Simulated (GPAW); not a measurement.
# BN: second-harmonic generation and kin

Wanted: χ(2) of BN below and across the gap. The cell comes from an older database entry, whose edges can differ from later determinations, mostly by under a per cent.

Calculated with GPAW 26.7.0; DFT, PBE, plane-wave PAW (GPAW data sets), scalar-relativistic, independent-particle second-harmonic generation.

Most raw output is cut from this account.

The database entry behind the starting cell has ideal inner coordinates that were not refined, so it need not match the best structure at ambient conditions.

## 1. The starting structure

It takes space group P6_3mc (No. 186, hexagonal). The conventional cell has a = 2.536 Å, b = 2.536 Å, c = 4.199 Å, α = 90.00°, β = 90.00°, γ = 120.00°. Nearest to N lie 4 B at 1.56 to 1.57 Å. B has 4 N at 1.56 to 1.57 Å nearest. Farther neighbours and most contacts between anions are not listed.

## 2. Ground state

First the ground state: is it a metal or has it a gap?

This step: DFT, PBE, plane-wave PAW (GPAW data sets), scalar-relativistic, ground state (GPAW 26.7.0).

The input, gs.py:

```python
from ase import Atoms
from ase.dft.bandgap import bandgap
from gpaw import GPAW, PW, FermiDirac

atoms = Atoms(['N', 'N', 'B', 'B'],
              cell=[[2.53600000, 0.00000000, 0.00000000],
                    [-1.26800000, 2.19624042, 0.00000000],
                    [0.00000000, 0.00000000, 4.19900000]],
              scaled_positions=[[0.33333333, 0.66666667, 0.87500000],
                                [0.66666667, 0.33333333, 0.37500000],
                                [0.33333333, 0.66666667, 0.50000000],
                                [0.66666667, 0.33333333, 0.00000000]],
              pbc=[True, True, True])
atoms.calc = GPAW(mode=PW(400), xc='PBE', kpts={'size': (10, 10, 5), 'gamma': True},
                  occupations=FermiDirac(0.05), maxiter=150, txt='gs.txt')
print('energy (eV)', atoms.get_potential_energy())
print('Fermi level (eV)', atoms.calc.get_fermi_level())
print('valence electrons', atoms.calc.get_number_of_electrons())
print('gap (eV)', bandgap(atoms.calc, output=None)[0])
print('direct gap (eV)', bandgap(atoms.calc, direct=True, output=None)[0])
atoms.calc.write('gs.gpw')
```

On the command line:

```console
$ OMP_NUM_THREADS=1 python gs.py
```

Run time: 12 s. Hardware: 1 thread of Arm Neoverse V2, shared host; peak memory 0.15 GiB.

Read-outs, printed or worked out from the files:

```
energy                 : -30.81 eV
Fermi energy           : 13.43 eV
gap on the k-mesh      : 4.988 eV
direct gap on the mesh : 7.993 eV
electrons              : 16
```

There is a gap, 4.99 eV on this mesh (points off the mesh can give less).

## 3. Momentum matrix elements

First the matrix elements, on the mesh without point-group folding.

This step: DFT, PBE, plane-wave PAW (GPAW data sets), scalar-relativistic, bands at fixed density, momentum matrix elements (GPAW 26.7.0).

The input, nlo.py:

```python
from ase.dft.bandgap import bandgap
from gpaw import GPAW, FermiDirac
from gpaw.nlopt.matrixel import make_nlodata

calc = GPAW('gs.gpw').fixed_density(kpts={'size': (12, 12, 6), 'gamma': True}, nbands=30, convergence={'bands': 24},
                                    occupations=FermiDirac(0.001), symmetry={'point_group': False, 'time_reversal': True}, txt='nlo.txt')
print('gap (eV)', bandgap(calc, output=None)[0])
print('direct gap (eV)', bandgap(calc, direct=True, output=None)[0])
print('top band over the Fermi level (eV)', min(calc.get_eigenvalues(kpt=k)[23] for k in range(len(calc.get_ibz_k_points()))) - calc.get_fermi_level())
calc.write('nlo.gpw', mode='all')
make_nlodata('nlo.gpw', ni=0, nf=24).write('mml.npz')
```

On the command line:

```console
$ OMP_NUM_THREADS=1 python nlo.py
```

Elapsed: 74 s, on 1 thread; peak memory 0.32 GiB.

This step gave:

- direct gap on the mesh: 7.952 eV

## 4. Second-harmonic generation

χ(2) couples two photons to one and vanishes in a crystal with a centre of inversion.

This step: DFT, PBE, plane-wave PAW (GPAW data sets), scalar-relativistic, independent-particle second-harmonic generation (GPAW 26.7.0).

The input, shg.py:

```python
import numpy as np
from gpaw.mpi import world
from gpaw.nlopt.basic import NLOData
from gpaw.nlopt.shg import get_shg

nlodata = NLOData.load('mml.npz', comm=world)
w = np.linspace(0.05, 6, 121)
for pol in ['xxz', 'zxx', 'zzz']:
    x = get_shg(nlodata, freqs=w, eta=0.05, pol=pol, eshift=1.0, gauge='lg', out_name=f'shg_{pol}.npy')
    np.savetxt(f'shg_{pol}.txt', np.c_[w, x[1].real * 1e12, x[1].imag * 1e12], fmt='%.5g', header='eV, Re and Im chi(2) in pm/V')
```

On the command line:

```console
$ OMP_NUM_THREADS=1 python shg.py
```

Wall time 75 s (1 thread); peak memory 0.11 GiB.

Read-outs, printed or worked out from the files:

* largest chi(2) component at low energy: 4.185 pm/V
* largest chi(2) at a resonance: 109.9 pm/V

Sum at mesh points, not converged in k. |χ(2)(−2ω;ω,ω)| against pump photon energy:

```
pump photon energy (eV)  xxz (pm/V)  zxx (pm/V)  zzz (pm/V)
                   0.25        2.01        2.43        4.20
                   0.50        2.03        2.45        4.23
                   0.75        2.05        2.48        4.29
                   1.00        2.09        2.53        4.38
                   1.25        2.15        2.59        4.49
                   1.50        2.21        2.67        4.64
                   1.75        2.29        2.77        4.82
                   2.00        2.39        2.89        5.04
                   2.25        2.52        3.04        5.32
                   2.50        2.66        3.22        5.66
                   2.75        2.84        3.45        6.07
                   3.00        3.06        3.73        6.58
                   3.25        3.33        4.08        7.22
                   3.50        3.65        4.53        8.04
                   3.75        4.05        5.12        9.09
                   4.00        4.54        5.95        10.5
                   4.25        5.09        7.21        12.3
                   4.50        5.07        9.99        12.8
                   4.75        8.78        10.3        32.3
                   5.00        12.7        17.6        45.1
                   5.25        32.1        14.2        56.4
                   5.50        26.8        39.4        56.3
                   5.75        47.1        43.8        76.3
                   6.00        34.3        37.4         110
```

## 5. Summary of results

- largest chi(2) component at low energy (second-harmonic generation, zzz, scissors 1 eV): 4.19 pm/V

What this shows: The largest component at low energy is 4.19 pm/V with a scissors shift of 1 eV; the highest resonance of the components run reaches 110 pm/V on the program's fine grid, a height that hangs on mesh and broadening. Heights and fine structure depend on the k-mesh and the broadening typed. These are independent-particle sums without local fields or excitons; the scissors shift is typed, and χ(2) falls as the gap grows. Second-order sums converge slowly in k, and this mesh is coarse, so single components can be off by a large factor. Besides steps told in other documents, this task had 2 runs with a known fault of program or setting; those not told in a step above aren't shown.

[Machine, clock and banner lines and Python warnings are left out of the logs.]

[Logs are printed without paths, hosts, clocks, repeated set-up lines and the standing remarks that a program may print on its own settings, such as how far it seeks lower states.]

[Hosts, paths, dates, database ids (printed as entryN), source tags and the programs' standing remarks are cut or masked in the printed files.]
